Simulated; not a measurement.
## hypothetical Mn3Pd: which magnetic order is lowest

Wanted: the moments of hypothetical Mn3Pd and the energy of each order that was tried.

Method: PBE; plane-wave spin-polarised DFT, collinear, default PAW files, relaxation of atoms and cell.

In doubt: warnings of the run leave room for a lower electronic state (step 4), so energies may not be the lowest and differences between runs may mislead.

## 1. The starting structure

Symmetry: Pm-3m, No. 221, cubic system. Conventional cell: a = 3.856 Å, b = 3.856 Å, c = 3.856 Å, α = 90.00°, β = 90.00°, γ = 90.00°. Nearest to Mn lie 8 Mn at 2.73 Å and 4 Pd at 2.73 Å. Pd has 12 Mn at 2.73 Å nearest. invented: Ni3Pt (Pm-3m) with Pd for Pt, Mn for Ni. Farther neighbours are not listed.

## 2. Coarse relaxation

Lattice and positions are set free, within the symmetry that the program keeps.

The input, input.yaml:

```yaml
crystal:
  lattice:
    - [3.856455, 0.0, 0.0]
    - [0.0, 3.856455, 0.0]
    - [0.0, 0.0, 3.856455]
  atoms:
    - { symbol: Mn, position: [0.5, 0.0, 0.5], spin: 3.5 }
    - { symbol: Mn, position: [0.0, 0.5, 0.5], spin: 3.5 }
    - { symbol: Mn, position: [0.5, 0.5, 0.0], spin: 3.5 }
    - { symbol: Pd, position: [0.0, 0.0, 0.0] }
magnetization:
  spin_polarized: true
kpoints:
  mp_grid: { grid: [8, 8, 8] }
hamiltonian:
  xc: pbe
scf:
  occupations: { method: fermi_dirac, width: 0.1 }
  lower_state_search: "off"
relax:
  adjacent_minimum: "off"
  f_tol: 0.05
  max_steps: 40
  cell: { stress_tol: 0.5 }
```

Run with:

```console
dft run input.yaml --threads 2 --pin off --max-ram 5120MiB --backend cpu --events-out ev --progress --plain --runs-dir out
```

Numbers of over 12 decimals in the logs are rounded to 6 here.

Log:

```text
Engine: dft, aarch64-unknown-linux-gnu
Pseudopotentials: kind: paw
Pseudopotential: Mn, paw, valence charge 15, recommended cutoff 420 eV (normal), Mn.paw
Pseudopotential: Pd, paw, valence charge 18, recommended cutoff 420 eV (normal), Pd.paw
Functional definition: PBE
  parameter kappa = 0.804
  parameter beta = 0.066725
  exchange = pbe_x(kappa = kappa, mu = beta*pi^2/3)
  correlation = pbe_c(beta = beta)
Crystal: 4 atoms, lattice volume = 57.354 Å³
Basis set: ecut = 420 eV, 1141 PW (Γ), exchange–correlation on 54×54×54 points (8 copies of the dense FFT grid, shifted against one another)
Bands: 45, of which v1, the nominal top of the filled ones, is band 32 counted from 1 (31 counted from 0)
Symmetry: 48 space group operations
Space group: Pm-3m (ITA 221), of the structure as read, at distance tolerance 3.9e-5 Å
Magnetic group: BNS 221.92 (UNI 1594), of the structure as read, at distance tolerance 3.9e-5 Å
k-points: 35 of 512
Non-local potential: Mn, projectors of the file, l = 0: 3, l = 1: 2, l = 2: 3, l = 3: 1
Non-local potential: Pd, projectors of the file, l = 0: 2, l = 1: 2, l = 2: 2, l = 3: 1
PAW form: soft (Blöchl's): semilocal exchange-correlation on the pseudo side does not see the compensation charge
PAW one-centre angular grid: Mn, 590 points (default); XC on 64 Gauss nodes
PAW one-centre angular grid: Pd, 590 points (default); XC on 64 Gauss nodes
Initial density: superposition of atomic densities (chi_scale 0.1, normalization cell, long waves kept (reshape's long-wave potential 0.00 eV rms))
Starting moments: Σ|m| = 10.5 μB on 3 of 4 sites
Initial wavefunctions: pseudopotential atomic-orbital guess
Functional: x = pbe(κ = 0.804, μ = 0.219515), c = pbe(β = 0.066725)
SCF iter   1: F=—  HF=-18703.563739 eV  |F-HF|=—  |Δ(HF+E_count)|=         —  Δρ=4.54e-1 (↑2.97e-1 ↓4.54e-1)  dr2=4.99e2  dr2_m=1.08e1  M=3.512 μB ∫|m|=4.933 μB  β_m=0.30  ethr=3.10e-3  ⟨swp⟩=5.7  Hψ=10149  notcnv=0  defer=35
preconditioner: auto → Kerker (q_TF=auto, 2.771 Å⁻¹)  [metal: Δε(μ)=0.008 eV  Ē_g=8.219 eV  σ=0.100 eV  W_gap=0.02  n_scr=18 (ndim 8)  ℏωp=27.3 eV  f_vac=0.000  D(μ)=6.26/eV (n_scr^D=80)]
spin=Collinear: Kerker preconditioning applied to the charge; magnetization (m = ρ↑ − ρ↓) channel mixes plain (no charge-response kernel on spin).
SCF iter   2: F=—  HF=-18674.551825 eV  |F-HF|=—  |Δ(HF+E_count)|=    2.90e1  Δρ=2.21e-1 (↑2.21e-1 ↓8.84e-2)  dr2=4.13e1  dr2_m=3.14e0  M=7.632 μB ∫|m|=7.797 μB  β_m=0.30  ethr=3.10e-3  ⟨swp⟩=4.0  Hψ=9059  notcnv=0  defer=196
SCF iter   3: F=—  HF=-18668.739755 eV  |F-HF|=—  |Δ(HF+E_count)|=    5.81e0  Δρ=6.74e-2 (↑6.74e-2 ↓3.93e-2)  dr2=4.71e0  dr2_m=1.64e-1  M=9.547 μB ∫|m|=9.667 μB  β_m=0.30  ethr=3.10e-3  ⟨swp⟩=3.7  Hψ=7089  notcnv=0  defer=179
SCF iter   4: F=—  HF=-18668.360752 eV  |F-HF|=—  |Δ(HF+E_count)|=   3.79e-1  Δρ=2.35e-2 (↑2.35e-2 ↓2.01e-2)  dr2=5.88e-1  dr2_m=1.68e-1  M=10.312 μB ∫|m|=10.405 μB  β_m=0.30  ethr=3.10e-3  ⟨swp⟩=3.6  Hψ=6458  notcnv=0  defer=181
SCF iter   5: F=—  HF=-18668.365839 eV  |F-HF|=—  |Δ(HF+E_count)|=   5.09e-3  Δρ=1.69e-2 (↑1.69e-2 ↓1.43e-2)  dr2=5.38e-2  dr2_m=1.15e-1  M=10.412 μB ∫|m|=10.526 μB  β_m=0.30  ethr=9.34e-4  ⟨swp⟩=2.3  Hψ=4145  notcnv=0  defer=171
Mixer restart at iter 5: flushing history
spin-set hold released at iteration 5 (the charge has settled, or the pull on large starting moments outlasts its swing): the magnetisation degrees of freedom join the quasi-Newton model from the next iteration; the mixer history was flushed
SCF iter   6: F=—  HF=-18668.375460 eV  |F-HF|=—  |Δ(HF+E_count)|=   9.62e-3  Δρ=1.36e-2 (↑1.36e-2 ↓1.18e-2)  dr2=1.12e-2  dr2_m=8.17e-2  M=10.486 μB ∫|m|=10.609 μB  β_m=0.65  ethr=8.54e-5  ⟨swp⟩=1.3  Hψ=3492  notcnv=0  defer=170
[...]
SCF iter  11: F=—  HF=-18668.411684 eV  |F-HF|=—  |Δ(HF+E_count)|=   9.17e-5  Δρ=1.09e-4 (↑1.09e-4 ↓9.14e-5)  dr2=1.77e-5  dr2_m=2.86e-6  M=10.991 μB ∫|m|=11.163 μB  β_m=0.94  ethr=9.15e-7  ⟨swp⟩=1.9  Hψ=3659  notcnv=0  defer=180
SCF iter  12: F=—  HF=-18668.411665 eV  |F-HF|=—  |Δ(HF+E_count)|=   1.80e-5  Δρ=8.24e-5 (↑8.24e-5 ↓5.08e-5)  dr2=6.44e-6  dr2_m=5.70e-7  M=10.988 μB ∫|m|=11.160 μB  β_m=0.97  ethr=2.81e-8  ⟨swp⟩=1.6  Hψ=3678  notcnv=0  defer=178
SCF iter  13: F=—  HF=-18668.411665 eV  |F-HF|=—  |Δ(HF+E_count)|=   8.92e-7  Δρ=1.07e-5 (↑9.37e-6 ↓1.07e-5)  dr2=1.75e-7  dr2_m=2.66e-8  M=10.987 μB ∫|m|=11.158 μB  β_m=0.99  ethr=1.02e-8  ⟨swp⟩=2.0  Hψ=3566  notcnv=0  defer=178
SCF iter  14: F=-18668.411665 eV  HF=-18668.411665 eV  |F-HF|=2.42e-8  |Δ(HF+E_count)|=   1.39e-8  Δρ=4.72e-6 (↑4.72e-6 ↓4.38e-6)  dr2=3.47e-8  dr2_m=9.22e-10  M=10.987 μB ∫|m|=11.158 μB  ethr=1.59e-10  ⟨swp⟩=3.9  Hψ=8602  notcnv=0
SCF 1 converged in 14 iterations: F = -18668.411665 eV  dr2 = 3.47e-8
[...]
relax step   1: F+E_penalty+E_count = -18668.41166456 eV  Δ(F+E_penalty+E_count) = +0.000e0 eV  max|allowed force component| = 6.774e-29 eV/Å  Δτ_max = 0.0000 Å  P = +3.208 GPa  Ω = 57.354 Å³  (14 SCF iters, dr2 threshold 1.00e-7 eV, accepted)
[...]
relax step   2: F+E_penalty+E_count = -18668.43052100 eV  Δ(F+E_penalty+E_count) = -1.886e-2 eV  max|allowed force component| = 7.060e-29 eV/Å  Δτ_max = 0.0000 Å  P = +0.720 GPa  Ω = 58.916 Å³  energy of the carried Pulay correction = -6.773e-4 eV  (8 SCF iters, dr2 threshold 4.00e-7 eV, accepted)
[...]
relax step   4: F+E_penalty+E_count = -18668.43211056 eV  Δ(F+E_penalty+E_count) = -8.288e-4 eV  max|allowed force component| = 1.091e-29 eV/Å  Δτ_max = 0.0000 Å  P = -0.065 GPa  Ω = 59.384 Å³  stress off target by 6.47e-2 GPa  SCF on the basis re-selected at this cell (its energy is not comparable with the rows above)  (5 SCF iters)
basis re-selected at this cell: Δ(F+E_penalty+E_count) = -8.288e-4 eV, ΔP = -0.005 GPa vs the last step (what re-selecting the basis moved, of the pressure what is left beyond the Pulay correction that the steps carried, after the strain that the cell walked since its last selection, with what the two solves' SCF thresholds leave and, on support functions, any second-order correction that the steps lacked; it is no m [...]
SCF converged after 5 iterations
Magnetization: 11.3281 μB (37.1640 up, 25.8360 down)
Absolute magnetization: 11.5171 μB (∫|ρ↑−ρ↓|, with the PAW one-centre terms)
Spin contamination: 0.2009 ħ² per cell (⟨S²⟩ above its minimum at these occupations)
Per-site moments (μB) at R_I (Å): [(3.577168, 1.137975), (3.577168, 1.137975), (3.577168, 1.137975), (0.333168, 1.137975)]
Free energy (F): -18668.432111 eV
Harris-Foulkes:  -18668.432111 eV  (|F-HF|=7.17e-10)
Internal energy: -18668.274019 eV  (E = F + TS)
E sigma→0 (E₀):  -18668.353065 eV
Entropy (-TS):   -0.158091 eV (-39.523 meV/atom)
Fermi energy:    15.784706 eV
--- Per-component energies (eV) ---
  E_band       = -879.510926
  E_kinetic    = 1417.639797
  E_local      = -7537.799372  (includes V_loc(G=0)·N_el)
  E_nonlocal   = 959.195933
  E_hartree    = 3082.687446
  E_xc         = -505.546208
  E_vxc        = -642.475418  (∫ρ·V_xc dr)
  E_paw        = -7660.889398  (= ΣΔE_a)
  E_vpaw       = -1241.449801  (= ΣTr[D̂ρ^β])
  E_aug_tail   = 0.000215  (compensation charges beyond the density's cutoff)
  E_ewald      = -8423.562432
  E_smearing   = -0.158091  (= −TS)
  E_closure    = -0.000000  (closes the sum)
  Σ components = -18668.432111   (vs F -18668.432111, Δ=0.00e0)
--- Forces (eV/Å), atoms counted from 1 ---
  atom   1  Mn    -0.00000000     0.00000000     0.00000000
  atom   2  Mn     0.00000000    -0.00000000     0.00000000
  atom   3  Mn    -0.00000000    -0.00000000     0.00000000
  atom   4  Pd    -0.00000000    -0.00000000    -0.00000000
  max |Σ_I F_I| component: 9.99e-30 eV/Å
--- Stress (GPa, compression-positive) ---
       -0.064733      -0.000000      -0.000000
       -0.000000      -0.064733       0.000000
       -0.000000       0.000000      -0.064733
  P = ⅓ Tr σ = -0.0647 GPa (-0.647 kbar)
--- Relaxed structure (3 steps of the walk, 3 accepted, 1 SCFs on fresh bases) ---
  F+E_penalty+E_count = -18668.43211056 eV   max|allowed force component| = 1.091e-29 eV/Å   (the final SCF, on the basis selected at the relaxed cell)
  cell:  # Å, volume = 59.3843 Å³
    - [3.901431, 0, 0]
    - [0, 3.901431, 0.0]
    - [0, 0.0, 3.901431]
  atoms:
    - { symbol: Mn, position: [0.5, 0, 0.5] }
    - { symbol: Mn, position: [0, 0.5, 0.5] }
    - { symbol: Mn, position: [0.5, 0.5, 0] }
    - { symbol: Pd, position: [0, 0, 0] }
```

Run time: 21 s. Hardware: 2 threads of Arm Neoverse V1, shared host; peak memory 0.43 GiB.

Step by step:

| step | energy less that of the first step (eV) | largest force component (eV/Å) | pressure (GPa) | volume (Å³) |
| --- | --- | --- | --- | --- |
| 1 | 0.0000 | 0.0000 | 3.21 | 57.35 |
| 2 | -0.0189 | 0.0000 | 0.72 | 58.92 |
| 3 | -0.0196 | 0.0000 | -0.06 | 59.38 |
| 4* | -0.0204 | 0.0000 | -0.06 | 59.38 |

Relaxation steps marked * repeat the geometry before them on a plane-wave basis chosen anew for their cell, so energy and pressure can jump there.

Forces are held to the 48 operations that the run works with; a distortion that breaks them can't arise in this run.

| conventional cell, symmetrised | before | after | change |
| --- | --- | --- | --- |
| a (Å) | 3.856 | 3.901 | +1.2 % |
| b (Å) | 3.856 | 3.901 | +1.2 % |
| c (Å) | 3.856 | 3.901 | +1.2 % |
| volume (Å³/atom) | 14.34 | 14.85 | +3.5 % |

Final coordinates:

```xyz
4
Lattice="3.9014 0.0000 0.0000 0.0000 3.9014 0.0000 0.0000 0.0000 3.9014" Properties=species:S:1:pos:R:3 pbc="T T T"
Mn    1.9507    0.0000    1.9507
Mn    0.0000    1.9507    1.9507
Mn    1.9507    1.9507    0.0000
Pd    0.0000    0.0000    0.0000
```

The relaxation ends with a pressure of -0.06 GPa.

## 3. Relaxation

This relaxation starts from the cell in which the run before ended, with a plane-wave basis chosen for that cell.

input.yaml, the sections that differ from step 2:

```yaml
crystal:
  lattice:
    - [3.90143065, 0.0, 0.0]
    - [0.0, 3.90143065, 0.0]
    - [0.0, 0.0, 3.90143065]
  atoms:
    - { symbol: Mn, position: [0.5, 0.0, 0.5], spin: 3.5 }
    - { symbol: Mn, position: [0.0, 0.5, 0.5], spin: 3.5 }
    - { symbol: Mn, position: [0.5, 0.5, 0.0], spin: 3.5 }
    - { symbol: Pd, position: [0.0, 0.0, 0.0] }
kpoints:
  mp_grid: { grid: [12, 12, 12] }
relax:
  adjacent_minimum: "off"
  f_tol: 0.01
  max_steps: 60
  cell: {}
# magnetization, hamiltonian, scf: as in step 2
```

Log:

```text
[...]
Crystal: 4 atoms, lattice volume = 59.384 Å³
Basis set: ecut = 420 eV, 1189 PW (Γ), exchange–correlation on 54×54×54 points (8 copies of the dense FFT grid, shifted against one another)
Bands: 45, of which v1, the nominal top of the filled ones, is band 32 counted from 1 (31 counted from 0)
Symmetry: 48 space group operations
[...]
k-points: 84 of 1728
[...]
Starting moments: Σ|m| = 10.5 μB on 3 of 4 sites
[...]
SCF iter   1: F=—  HF=-18704.068993 eV  |F-HF|=—  |Δ(HF+E_count)|=         —  Δρ=4.51e-1 (↑2.95e-1 ↓4.51e-1)  dr2=5.14e2  dr2_m=1.06e1  M=3.628 μB ∫|m|=4.940 μB  β_m=0.30  ethr=3.10e-3  ⟨swp⟩=5.6  Hψ=24210  notcnv=0  defer=83
[...]
SCF iter  13: F=-18668.432044 eV  HF=-18668.432044 eV  |F-HF|=3.16e-8  |Δ(HF+E_count)|=   6.81e-7  Δρ=6.12e-6 (↑6.12e-6 ↓4.76e-6)  dr2=3.80e-8  dr2_m=5.01e-9  M=11.360 μB ∫|m|=11.545 μB  ethr=1.59e-10  ⟨swp⟩=3.1  Hψ=26307  notcnv=0
SCF 1 converged in 13 iterations: F = -18668.432044 eV  dr2 = 3.80e-8
[...]
relax step   1: F+E_penalty+E_count = -18668.43204425 eV  Δ(F+E_penalty+E_count) = +0.000e0 eV  max|allowed force component| = 5.985e-29 eV/Å  Δτ_max = 0.0000 Å  P = +0.106 GPa  Ω = 59.384 Å³  (13 SCF iters, dr2 threshold 1.00e-7 eV, accepted)
[...]
relax step   2: F+E_penalty+E_count = -18668.43204036 eV  Δ(F+E_penalty+E_count) = +3.886e-6 eV  max|allowed force component| = 8.362e-29 eV/Å  Δτ_max = 0.0000 Å  P = +0.012 GPa  Ω = 59.447 Å³  energy of the carried Pulay correction = -2.677e-5 eV  (6 SCF iters, dr2 threshold 2.81e-8 eV, accepted)
[...]
relax step   3: F+E_penalty+E_count = -18668.43206318 eV  Δ(F+E_penalty+E_count) = -2.281e-5 eV  max|allowed force component| = 4.155e-29 eV/Å  Δτ_max = 0.0000 Å  P = +0.012 GPa  Ω = 59.447 Å³  stress off target by 1.20e-2 GPa  SCF on the basis re-selected at this cell (its energy is not comparable with the rows above)  (5 SCF iters)
[...]
SCF converged after 5 iterations
Magnetization: 11.3694 μB (37.1847 up, 25.8153 down)
Absolute magnetization: 11.5560 μB (∫|ρ↑−ρ↓|, with the PAW one-centre terms)
[...]
Per-site moments (μB) at R_I (Å): [(3.588046, 1.138374), (3.588046, 1.138374), (3.588046, 1.138374), (0.337912, 1.138374)]
Free energy (F): -18668.432063 eV
[...]
Internal energy: -18668.271424 eV  (E = F + TS)
E sigma→0 (E₀):  -18668.351743 eV
Entropy (-TS):   -0.160639 eV (-40.160 meV/atom)
Fermi energy:    15.769618 eV
[...]
--- Stress (GPa, compression-positive) ---
        0.012010      -0.000000       0.000000
       -0.000000       0.012010       0.000000
        0.000000      -0.000000       0.012010
  P = ⅓ Tr σ = 0.0120 GPa (0.120 kbar)
--- Relaxed structure (2 steps of the walk, 2 accepted, 1 SCFs on fresh bases) ---
[...]
cell:  # Å, volume = 59.4467 Å³
    - [3.902796, 0, 0.0]
    - [0, 3.902796, 0.0]
    - [0.0, 0.0, 3.902796]
  atoms:
    - { symbol: Mn, position: [0.500000, 0, 0.500000] }
    - { symbol: Mn, position: [0, 0.500000, 0.500000] }
    - { symbol: Mn, position: [0.500000, 0.500000, 0] }
    - { symbol: Pd, position: [0, 0, 0] }
```

Elapsed: 39 s, on 2 threads; peak memory 0.56 GiB.

Little changed from the start: no atom moved by 0.005 Å and no cell edge by 0.1 %.

## 4. Order 1, typed as ferro +++

The first start has every moment pointing the same way.

The input, input.yaml:

```yaml
crystal:
  lattice:
    - [3.90279595, 0.0, 0.0]
    - [0.0, 3.90279595, 0.0]
    - [0.0, 0.0, 3.90279595]
  atoms:
    - { symbol: Mn, position: [0.5, 0.0, 0.5], spin: 3.5 }
    - { symbol: Mn, position: [0.0, 0.5, 0.5], spin: 3.5 }
    - { symbol: Mn, position: [0.5, 0.5, 0.0], spin: 3.5 }
    - { symbol: Pd, position: [0.0, 0.0, 0.0] }
magnetization:
  spin_polarized: true
kpoints:
  mp_grid: { grid: [12, 12, 12] }
hamiltonian:
  xc: pbe
scf:
  occupations: { method: fermi_dirac, width: 0.1 }
checkpoint:
  write: ground.run
  compress: false
  write_wavefunctions: false
  write_every: 100000
```

Log:

```text
[...]
Crystal: 4 atoms, lattice volume = 59.447 Å³
Basis set: ecut = 420 eV, 1189 PW (Γ)
Bands: 45, of which v1, the nominal top of the filled ones, is band 32 counted from 1 (31 counted from 0)
Symmetry: 48 space group operations
[...]
k-points: 84 of 1728
[...]
Starting moments: Σ|m| = 10.5 μB on 3 of 4 sites
[...]
SCF iter   1: F=—  HF=-18679.804442 eV  |F-HF|=—  |Δ(HF+E_count)|=         —  Δρ=2.57e-1 (↑2.18e-1 ↓2.57e-1)  dr2=2.12e2  dr2_m=4.64e0  M=5.512 μB ∫|m|=6.830 μB  β_m=0.30  ethr=3.10e-3  ⟨swp⟩=5.6  Hψ=24221  notcnv=0  defer=82
[...]
SCF iter  14: F=-18668.432093 eV  HF=-18668.432093 eV  |F-HF|=1.43e-9  |Δ(HF+E_count)|=   4.32e-9  Δρ=9.48e-7 (↑5.38e-7 ↓9.48e-7)  dr2=1.62e-9  dr2_m=7.88e-11  M=11.369 μB ∫|m|=11.555 μB  ethr=3.64e-11  ⟨swp⟩=1.2  Hψ=17507  notcnv=0
SCF 1 converged in 14 iterations: F = -18668.432093 eV  dr2 = 1.62e-9
[...]
SCF iter   5: F=—  HF=-18668.432100 eV  |F-HF|=—  |Δ(HF+E_count)|=   7.36e-4  Δρ=2.78e-4 (↑5.80e-5 ↓2.78e-4)  dr2=3.31e-5  dr2_m=8.48e-6  M=-11.368 μB ∫|m|=11.553 μB  ethr=1.59e-6  ⟨swp⟩=1.0  Hψ=18532  notcnv=0
an SCF towards the filling of the open d shells in which the orbitals that avoid the neighbouring atoms hold both spins ahead of the others, with the run's symmetry operations kept, reached no lower state that the run goes on to. This is no proof of a minimum
WARN: an SCF from ferrimagnetic starting moments (-3.64, 3.64, 3.64, 0.00 Bohr magnetons, atom by atom) was not made, by what the run has read of turns of its moments that order reads lower: the deck asks for what bars it, or types moments that do (magnetization.spin_polarized, in the input reference, names some of the keys), or the run goes by scf.lower_state_search: light, the default, which as a rule tries one only behind a close that has lost an order of both signs, or on which an open d or half-filled 4f shell of a PAW file has lost a moment that was set nearer to Hund's than to what is left; [rest of the remark cut]
SCF converged after 14 iterations
Magnetization: 11.3694 μB (37.1847 up, 25.8153 down)
Absolute magnetization: 11.5560 μB (∫|ρ↑−ρ↓|, with the PAW one-centre terms)
[...]
Per-site moments (μB) at R_I (Å): [(3.588051, 1.138374), (3.588051, 1.138374), (3.588051, 1.138374), (0.337913, 1.138374)]
Free energy (F): -18668.432093 eV
[...]
Internal energy: -18668.271454 eV  (E = F + TS)
E sigma→0 (E₀):  -18668.351773 eV
Entropy (-TS):   -0.160639 eV (-40.160 meV/atom)
Fermi energy:    15.769621 eV
[...]
```

Elapsed: 92 s, on 2 threads; peak memory 1.4 GiB; 3 min of CPU time.

The column dr2 measures how far the density is from self-consistency, as an energy; F and HF (Harris–Foulkes) agree once it is small.

Site moment by atom:

```csv
atom,site moment (μB)
Mn1,3.59
Mn2,3.59
Mn3,3.59
Pd4,0.34
```

The run ends ferromagnetic, with moments up to 3.59 μB.

(Part 1 of 2 ends here.)

[Logs and program files are shortened in this print: banners, set-up blocks, solver, clock and traceback lines can be left out without a mark of their own.]

[Logs are printed without paths, hosts, clocks, repeated set-up lines and the standing remarks that a program may print on its own settings, such as how far it seeks lower states.]

[Hosts, paths, dates, database ids (printed as entryN), source tags and the programs' standing remarks are cut or masked in the printed files.]

[Where a cell is said to come from a database of computed structures, the database is the Materials Project.]
